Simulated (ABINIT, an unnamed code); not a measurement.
## CsBr (Pm-3m): zone-centre phonons

Which modes does CsBr (Pm-3m) have at the zone centre?

Main program and level: ABINIT 10.8.3; DFT LDA, scalar-relativistic, plane waves, PseudoDojo norm-conserving pseudopotentials.

The database entry behind the starting cell differs from later determinations by our own check (0.1 to 0.3 % short, probably kX units), so it need not match the best structure at ambient conditions.

### Step 1. The starting structure

The structure is cubic, space group Pm-3m (No. 221). Conventional cell: a = 4.140 Å, b = 4.140 Å, c = 4.140 Å, α = 90.00°, β = 90.00°, γ = 90.00°. Nearest to Cs lie 8 Br at 3.59 Å. Nearest to Br lie 8 Cs at 3.59 Å. Farther neighbours and most contacts between anions are not listed.

### Step 2. Relaxation

The harmonic expansion needs vanishing forces, and a free crystal bears no stress, so cell and atoms are brought to rest. Stress is more sensitive to the basis than forces are: the last 3 Ha under the cutoff are smoothed with ecutsm, and the cutoff is raised above that of the later runs.

The starting cell comes from a relaxation made beforehand in the unnamed code (LDA, PseudoDojo NC).

The input, relax.abi:

```
# relaxation
ionmov 2
optcell 2
dilatmx 1.08
ntime 40
tolmxf 1.0d-05
tolvrs 1.0d-14
prtwf 0
prtden 0
chksymtnons 0

# basis, mesh and filling
ecut 24.0
ecutsm 3.0
ngkpt 6 6 6
nshiftk 1
shiftk 0.0 0.0 0.0
istwfk *1
occopt 1
nband 8
nstep 100
diemac 9.0
prtebands 0
prtgsr 0
useylm 1

# cell and atoms
acell 7.822975459 7.822975459 7.822975459
rprim 
    1.0 0.0 0.0
    0.0 1.0 0.0
    0.0 0.0 1.0
ntypat 2
znucl 55 35
natom 2
typat 1 2
xred 
    0.0 0.0 0.0
    0.5 0.5 0.5
pp_dirpath "./pseudo"
pseudos "Cs.upf, Br.upf"
```

Command:

```console
$ OMP_NUM_THREADS=1 mpirun -n 2 abinit relax.abi > relax.log
```

Numbers of over 12 decimals in the logs are rounded to 6 here.

relax.abo, the main output file:

```text
[banners, grids, parts of the stress and lines that vanish by symmetry left out]
- input  file    -> relax.abi
- output file    -> relax.abo
- root for input  files -> relaxi
[...]
Symmetries : space group Pm -3 m (#221); Bravais cP (primitive cubic)
[...]
mpw =        3448          nfft =       64000          nkpt =          20
[...]
== DATASET  1 ==================================================================
[...]
cutoff_energies: {ecut:  24.0, pawecutdg:  -1.0, }
[...]
ETOT  1  -39.342824124017    -3.934E+01 1.081E-02 7.435E+01
 ETOT  2  -39.355271232048    -1.245E-02 9.662E-06 1.711E+00
 ETOT  3  -39.355667928235    -3.967E-04 3.619E-06 3.313E-01
 ETOT  4  -39.355699759148    -3.183E-05 6.448E-07 1.377E-03
 ETOT  5  -39.355699860740    -1.016E-07 1.459E-08 2.034E-05
[...]
At SCF step   13       vres2   =  2.99E-15 < tolvrs=  1.00E-14 =>converged.
[...]
sigma(1 1)=  9.07985063E-07  sigma(3 2)=  0.00000000E+00
  sigma(2 2)=  9.07985063E-07  sigma(3 1)=  0.00000000E+00
  sigma(3 3)=  9.07985063E-07  sigma(2 1)=  0.00000000E+00
[...]
convergence: {deltae:  2.132E-13, res2:  2.987E-15, residm:  3.964E-18, diffor: null, }
etotal    :  -3.93556999E+01
[...]
ETOT  1  -39.355699894625    -3.936E+01 2.770E-11 2.068E-05
[...]
At SCF step    8       vres2   =  6.25E-16 < tolvrs=  1.00E-14 =>converged.
[...]
sigma(1 1)=  8.49535668E-07  sigma(3 2)=  0.00000000E+00
  sigma(2 2)=  8.49535668E-07  sigma(3 1)=  0.00000000E+00
  sigma(3 3)=  8.49535668E-07  sigma(2 1)=  0.00000000E+00
[...]
convergence: {deltae: -1.421E-13, res2:  6.249E-16, residm:  2.488E-18, diffor: null, }
etotal    :  -3.93556999E+01
[...]
ETOT  1  -39.355699295917    -3.936E+01 8.638E-08 4.348E-03
[...]
ETOT  9  -39.355700139706     1.776E-13 3.104E-17 1.652E-14
 ETOT 10  -39.355700139706    -1.990E-13 2.153E-18 1.936E-15
 At SCF step   10       vres2   =  1.94E-15 < tolvrs=  1.00E-14 =>converged.
[...]
sigma(1 1)= -1.85034783E-09  sigma(3 2)=  0.00000000E+00
  sigma(2 2)= -1.85034783E-09  sigma(3 1)=  0.00000000E+00
  sigma(3 3)= -1.85034783E-09  sigma(2 1)=  0.00000000E+00
[...]
convergence: {deltae: -1.990E-13, res2:  1.936E-15, residm:  2.153E-18, diffor: null, }
etotal    :  -3.93557001E+01
[...]
At Broyd/MD step   3, gradients are converged :
[...]
sigma(1 1)= -1.85034783E-09  sigma(3 2)=  0.00000000E+00
  sigma(2 2)= -1.85034783E-09  sigma(3 1)=  0.00000000E+00
  sigma(3 3)= -1.85034783E-09  sigma(2 1)=  0.00000000E+00
[...]
- sigma(1 1)= -5.44391127E-05  sigma(3 2)=  0.00000000E+00
- sigma(2 2)= -5.44391127E-05  sigma(3 1)=  0.00000000E+00
- sigma(3 3)= -5.44391127E-05  sigma(2 1)=  0.00000000E+00
[...]
fcart     -0.0000000000E+00 -0.0000000000E+00 -0.0000000000E+00
           strten     -1.8503478316E-09 -1.8503478311E-09 -1.8503478329E-09
================================================================================

[key lines of the parts left out:]
pressure_GPa:   5.4439E-05
Total energy (etotal) [Ha]= -3.93557001397064E+01
```

The job ended after 29 s (2 MPI ranks of Intel Xeon at 2.70GHz, shared host; 58 s of CPU time).

Little changed from the start: no atom moved by 0.005 Å and no cell edge by 0.1 %.

Read from the output:

```
volume per atom : 35.43 Å³
pressure        : 5.44e-5 GPa
```

### Step 3. Self-consistent run for the response

The response is built on these wavefunctions, so the potential is converged far more tightly than an energy would need. The mesh is shifted off Γ, since shifted meshes converge sums over the zone faster.

The input, gs.abi:

```
# ground state
tolvrs 1.0d-16
prtden 1
prtwf 1

# basis, mesh and filling
ecut 18.0
ngkpt 6 6 6
nshiftk 1
shiftk 0.5 0.5 0.5
istwfk *1
occopt 1
nband 8
nstep 100
diemac 9.0
prtebands 0
prtgsr 0
useylm 1

# cell and atoms
acell 7.819669061 7.819669061 7.819669061
rprim 
    1.0 0.0 0.0
    0.0 1.0 0.0
    0.0 0.0 1.0
ntypat 2
znucl 55 35
natom 2
typat 1 2
xred 
    0.0 0.0 0.0
    0.5 0.5 0.5
pp_dirpath "./pseudo"
pseudos "Cs.upf, Br.upf"
```

Command:

```console
$ OMP_NUM_THREADS=1 mpirun -n 2 abinit gs.abi > gs.log
```

gs.abo, the main output file:

```text
[banners, grids, parts of the stress and lines that vanish by symmetry left out]
- input  file    -> gs.abi
- output file    -> gs.abo
- root for input  files -> gsi
[...]
Symmetries : space group Pm -3 m (#221); Bravais cP (primitive cubic)
[...]
mpw =        1761          nfft =       27000          nkpt =          10
[...]
== DATASET  1 ==================================================================
[...]
cutoff_energies: {ecut:  18.0, pawecutdg:  -1.0, }
[...]
ETOT  1  -39.339805474782    -3.934E+01 1.794E-02 3.102E+01
 ETOT  2  -39.354744550448    -1.494E-02 4.359E-06 6.323E-01
 ETOT  3  -39.355091390967    -3.468E-04 2.779E-06 1.462E-01
 ETOT  4  -39.355125732782    -3.434E-05 5.817E-07 5.594E-04
 ETOT  5  -39.355125825192    -9.241E-08 2.969E-09 1.154E-05
[...]
ETOT 12  -39.355125828139     7.816E-13 7.497E-19 2.269E-16
 ETOT 13  -39.355125828139    -2.274E-13 3.246E-20 2.407E-17
 At SCF step   13       vres2   =  2.41E-17 < tolvrs=  1.00E-16 =>converged.
[...]
sigma(1 1)=  8.85422565E-06  sigma(3 2)=  0.00000000E+00
  sigma(2 2)=  8.85422565E-06  sigma(3 1)=  0.00000000E+00
  sigma(3 3)=  8.85422565E-06  sigma(2 1)=  0.00000000E+00
[...]
convergence: {deltae: -2.274E-13, res2:  2.407E-17, residm:  3.246E-20, diffor: null, }
etotal    :  -3.93551258E+01
[...]
sigma(1 1)=  8.85422565E-06  sigma(3 2)=  0.00000000E+00
  sigma(2 2)=  8.85422565E-06  sigma(3 1)=  0.00000000E+00
  sigma(3 3)=  8.85422565E-06  sigma(2 1)=  0.00000000E+00
[...]
- sigma(1 1)=  2.60500312E-01  sigma(3 2)=  0.00000000E+00
- sigma(2 2)=  2.60500312E-01  sigma(3 1)=  0.00000000E+00
- sigma(3 3)=  2.60500312E-01  sigma(2 1)=  0.00000000E+00
[...]
fcart     -0.0000000000E+00 -0.0000000000E+00 -0.0000000000E+00
           strten      8.8542256519E-06  8.8542256519E-06  8.8542256519E-06
================================================================================

[key lines of the parts left out:]
pressure_GPa:  -2.6050E-01
```

Wall time 5.6 s (2 MPI ranks).

This step gave:

* pressure: -0.2605 GPa

The cell stands at -0.26 GPa: the relaxation ran with a smoothed and higher cutoff and on another k mesh.

### Step 4. Empty bands

Empty bands on the ground state's density check that the gap assumed so far is there in this cell.

The input, gap.abi:

```
# empty bands on the ground state's density
iscf -2
getden_filepath "gso_DEN"
tolwfr 1.0d-12
nbdbuf 2
prtwf 0

# basis, mesh and filling
ecut 18.0
ngkpt 6 6 6
nshiftk 1
shiftk 0.0 0.0 0.0
istwfk *1
occopt 1
nband 12
nstep 100
diemac 9.0
prtebands 0
prtgsr 0
useylm 1

# cell and atoms
acell 7.819669061 7.819669061 7.819669061
rprim 
    1.0 0.0 0.0
    0.0 1.0 0.0
    0.0 0.0 1.0
ntypat 2
znucl 55 35
natom 2
typat 1 2
xred 
    0.0 0.0 0.0
    0.5 0.5 0.5
pp_dirpath "./pseudo"
pseudos "Cs.upf, Br.upf"
```

Command:

```console
$ OMP_NUM_THREADS=1 mpirun -n 2 abinit gap.abi > gap.log
```

gap.abo, the main output file:

```text
[banners, grids, parts of the stress and lines that vanish by symmetry left out]
- input  file    -> gap.abi
- output file    -> gap.abo
- root for input  files -> gapi
[...]
Symmetries : space group Pm -3 m (#221); Bravais cP (primitive cubic)
[...]
mpw =        1775          nfft =       27000          nkpt =          20
[...]
== DATASET  1 ==================================================================
[...]
cutoff_energies: {ecut:  18.0, pawecutdg:  -1.0, }
[...]
-outvars: echo values of variables after computation
            acell      7.8196690610E+00  7.8196690610E+00  7.8196690610E+00 Bohr
================================================================================
```

Wall time 7.9 s (2 MPI ranks); 15 s of CPU time.

Numbers from this step:

```
gap on the k-mesh : 4.530 eV
```

In this cell the gap on the mesh is 4.5 eV, direct, so fixed occupations hold.

### Step 5. Zone-centre response

The derivative of the wavefunctions by k comes first, since the response to a field is built on it; then the field and the displacements that symmetry doesn't supply are solved at q = 0.

It reads the wavefunctions written in step 3.

The input, dfpt_gamma.abi:

```
ndtset 2

# common to the responses
getwfk_filepath "gso_WFK"
kptopt 2
nqpt 1
qpt 0.0 0.0 0.0
asr 0
chneut 0

# d/dk
rfelfd1 2
rfdir1 1 1 1
iscf1 -3
tolwfr1 1.0d-20

# displacements, field
rfphon2 1
rfatpol2 1 2
rfdir2 1 1 1
rfelfd2 3
getddk2 1
tolvrs2 1.0d-10
prtwf2 0

# basis, mesh and filling
ecut 18.0
ngkpt 6 6 6
nshiftk 1
shiftk 0.5 0.5 0.5
istwfk *1
occopt 1
nband 8
nstep 100
diemac 9.0
prtebands 0
prtgsr 0
useylm 1

# cell and atoms
acell 7.819669061 7.819669061 7.819669061
rprim 
    1.0 0.0 0.0
    0.0 1.0 0.0
    0.0 0.0 1.0
ntypat 2
znucl 55 35
natom 2
typat 1 2
xred 
    0.0 0.0 0.0
    0.5 0.5 0.5
pp_dirpath "./pseudo"
pseudos "Cs.upf, Br.upf"
```

Command:

```console
$ OMP_NUM_THREADS=1 mpirun -n 2 abinit dfpt_gamma.abi > dfpt_gamma.log
```

dfpt_gamma.abo, the main output file:

```text
[banners, grids, parts of the stress and lines that vanish by symmetry left out]
- input  file    -> dfpt_gamma.abi
- output file    -> dfpt_gamma.abo
- root for input  files -> dfpt_gammai
[...]
DATASET    1 : space group Pm -3 m (#221); Bravais cP (primitive cubic)
[...]
nfft =       27000          nkpt =         108
[...]
DATASET    2 : space group Pm -3 m (#221); Bravais cP (primitive cubic)
[...]
nfft =       27000          nkpt =         108
[...]
== DATASET  1 ==================================================================
[...]
cutoff_energies: {ecut:  18.0, pawecutdg:  -1.0, }
[...]
- 35.00000   7.00000  180309                  znucl, zion, pspdat
[...]
Perturbation : derivative vs k along direction   1
[...]
-ETOT  1  -11.426680983111     -1.143E+01 3.065E-02 0.000E+00
 ETOT  2  -11.433967929904     -7.287E-03 2.405E-04 0.000E+00
 ETOT  3  -11.434101889713     -1.340E-04 5.709E-06 0.000E+00
 ETOT  4  -11.434105740829     -3.851E-06 2.364E-07 0.000E+00
 ETOT  5  -11.434105866334     -1.255E-07 7.786E-09 0.000E+00
[...]
At SCF step   14   max residual=  9.97E-21 < tolwfr=  1.00E-20 =>converged.
[...]
Perturbation : derivative vs k along direction   2
[...]
-ETOT  1  -11.426657476082     -1.143E+01 1.916E-02 0.000E+00
[...]
At SCF step   14   max residual=  9.97E-21 < tolwfr=  1.00E-20 =>converged.
[...]
Perturbation : derivative vs k along direction   3
[...]
-ETOT  1  -11.426680990737     -1.143E+01 3.065E-02 0.000E+00
[...]
At SCF step   14   max residual=  9.97E-21 < tolwfr=  1.00E-20 =>converged.
[...]
1        1       1.2118638508   -0.0000000000
     1        2       0.0000000000    0.0000000000
     1        3       0.0000000000    0.0000000000
     2        1       0.0000000000    0.0000000000
     2        2       1.2118638508   -0.0000000000
     2        3       0.0000000000    0.0000000000
     3        1       0.0000000000    0.0000000000
     3        2       0.0000000000    0.0000000000
     3        3       1.2118638508   -0.0000000000
[...]
== DATASET  2 ==================================================================
[...]
cutoff_energies: {ecut:  18.0, pawecutdg:  -1.0, }
[...]
Perturbation : displacement of atom   1   along direction   1
[...]
-ETOT  1   1.099148     -5.809E+02 2.503E+00 2.408E+01
[...]
At SCF step   10       vres2   =  3.92E-12 < tolvrs=  1.00E-10 =>converged.
[...]
Perturbation : displacement of atom   2   along direction   1
[...]
-ETOT  1   1.032692     -5.291E+02 1.108E+00 2.908E+02
[...]
At SCF step   11       vres2   =  2.39E-12 < tolvrs=  1.00E-10 =>converged.
[...]
Perturbation : homogeneous electric field along direction   1
[...]
-ETOT  1  -51.097951588706     -5.110E+01 4.198E-01 6.761E+03
[...]
ETOT  9  -58.513455460918     -2.674E-10 1.736E-11 1.120E-08
 ETOT 10  -58.513455460938     -2.024E-11 4.488E-13 5.429E-11
 At SCF step   10       vres2   =  5.43E-11 < tolvrs=  1.00E-10 =>converged.
[...]
Dielectric tensor, in cartesian coordinates,
[...]
1    4   1    4         3.3818669333        -0.0000000000
   1    4   2    4        -0.0000000000        -0.0000000000
   1    4   3    4        -0.0000000000        -0.0000000000
   2    4   1    4        -0.0000000000        -0.0000000000
   2    4   2    4         3.3818669333        -0.0000000000
   2    4   3    4        -0.0000000000        -0.0000000000
   3    4   1    4        -0.0000000000        -0.0000000000
   3    4   2    4        -0.0000000000        -0.0000000000
   3    4   3    4         3.3818669333        -0.0000000000
  Effective charges, in cartesian coordinates,
[...]
1    1   1    4         1.3307179752         0.0000000000
   2    1   1    4         0.0000000000         0.0000000000
   3    1   1    4         0.0000000000         0.0000000000
   1    2   1    4        -1.3308969384         0.0000000000
   2    2   1    4         0.0000000000         0.0000000000
[...]
Effective charges, in cartesian coordinates,
[...]
2    4   1    2         0.0000000000         0.0000000000
   3    4   1    2         0.0000000000         0.0000000000
   1    4   2    2         0.0000000000         0.0000000000
   2    4   2    2        -1.3308971019         0.0000000000
   3    4   2    2         0.0000000000         0.0000000000
   1    4   3    2         0.0000000000         0.0000000000
   2    4   3    2         0.0000000000         0.0000000000
   3    4   3    2        -1.3308971019         0.0000000000
  Phonon wavevector (reduced coordinates) :  0.00000  0.00000  0.00000
 Phonon energies in Hartree :
[...]
Phonon frequencies in cm-1    :
-  1.360061E-01  1.360064E-01  1.360073E-01  8.118627E+01  8.118627E+01
-  8.118627E+01
  Phonon at Gamma, with non-analyticity in the
[...]
Phonon energies in Hartree :
[...]
Phonon frequencies in cm-1    :
-  1.360061E-01  1.360064E-01  1.360559E-01  8.118627E+01  8.118627E+01
-  1.178110E+02
  Phonon at Gamma, with non-analyticity in the
[...]
Phonon energies in Hartree :
[...]
Phonon frequencies in cm-1    :
-  1.360061E-01  1.360073E-01  1.360549E-01  8.118627E+01  8.118627E+01
-  1.178110E+02
  Phonon at Gamma, with non-analyticity in the
[...]
Phonon energies in Hartree :
[...]
Phonon frequencies in cm-1    :
-  1.360064E-01  1.360073E-01  1.360546E-01  8.118627E+01  8.118627E+01
-  1.178110E+02
[...]
fcart2     0.0000000000E+00  0.0000000000E+00  0.0000000000E+00
           strten2     0.0000000000E+00  0.0000000000E+00  0.0000000000E+00
================================================================================
```

Run time: 2.1 min. Hardware: 2 MPI ranks; 4.3 min of CPU time.

Numbers from this step:

* miss of the charge sum rule: 1.79e-4 e
* largest acoustic frequency at the zone centre before the sum rule: 0.14 cm⁻¹
* highest optical zone-centre mode (no LO-TO term): 81.19 cm⁻¹
* lowest optical zone-centre mode: 81.19 cm⁻¹
* mean high-frequency dielectric constant: 3.382
* largest Born charge in size (third of the trace): 1.331 e

Born charge (rows field, columns displacement), before the sum rule (e), principal values of the symmetric part by kind of site:

| atom | atoms with these values | low | middle | high | mean |
| --- | --- | --- | --- | --- | --- |
| Cs1 | 1 | 1.33 | 1.33 | 1.33 | 1.33 |
| Br2 | 1 | -1.33 | -1.33 | -1.33 | -1.33 |

In full for Br2:

```
-1.33  0.00  0.00
 0.00 -1.33  0.00
 0.00  0.00 -1.33
```

High-frequency dielectric tensor:

```
3.38 0.00 0.00
0.00 3.38 0.00
0.00 0.00 3.38
```

The acoustic modes at Γ come out as far as 0.1 cm⁻¹ from zero, where they should vanish, a small numerical error; the Born charges miss their sum rule by 1.8e-4 e, which is good.

(Part 1 of 3 ends here.)

[Host names and launcher messages were left out of these logs when they were recorded.]

[Logs are printed without paths, hosts, clocks, repeated set-up lines and the standing remarks that a program may print on its own settings, such as how far it seeks lower states.]

[Hosts, paths, dates, database ids (printed as entryN), source tags and the programs' standing remarks are cut or masked in the printed files.]
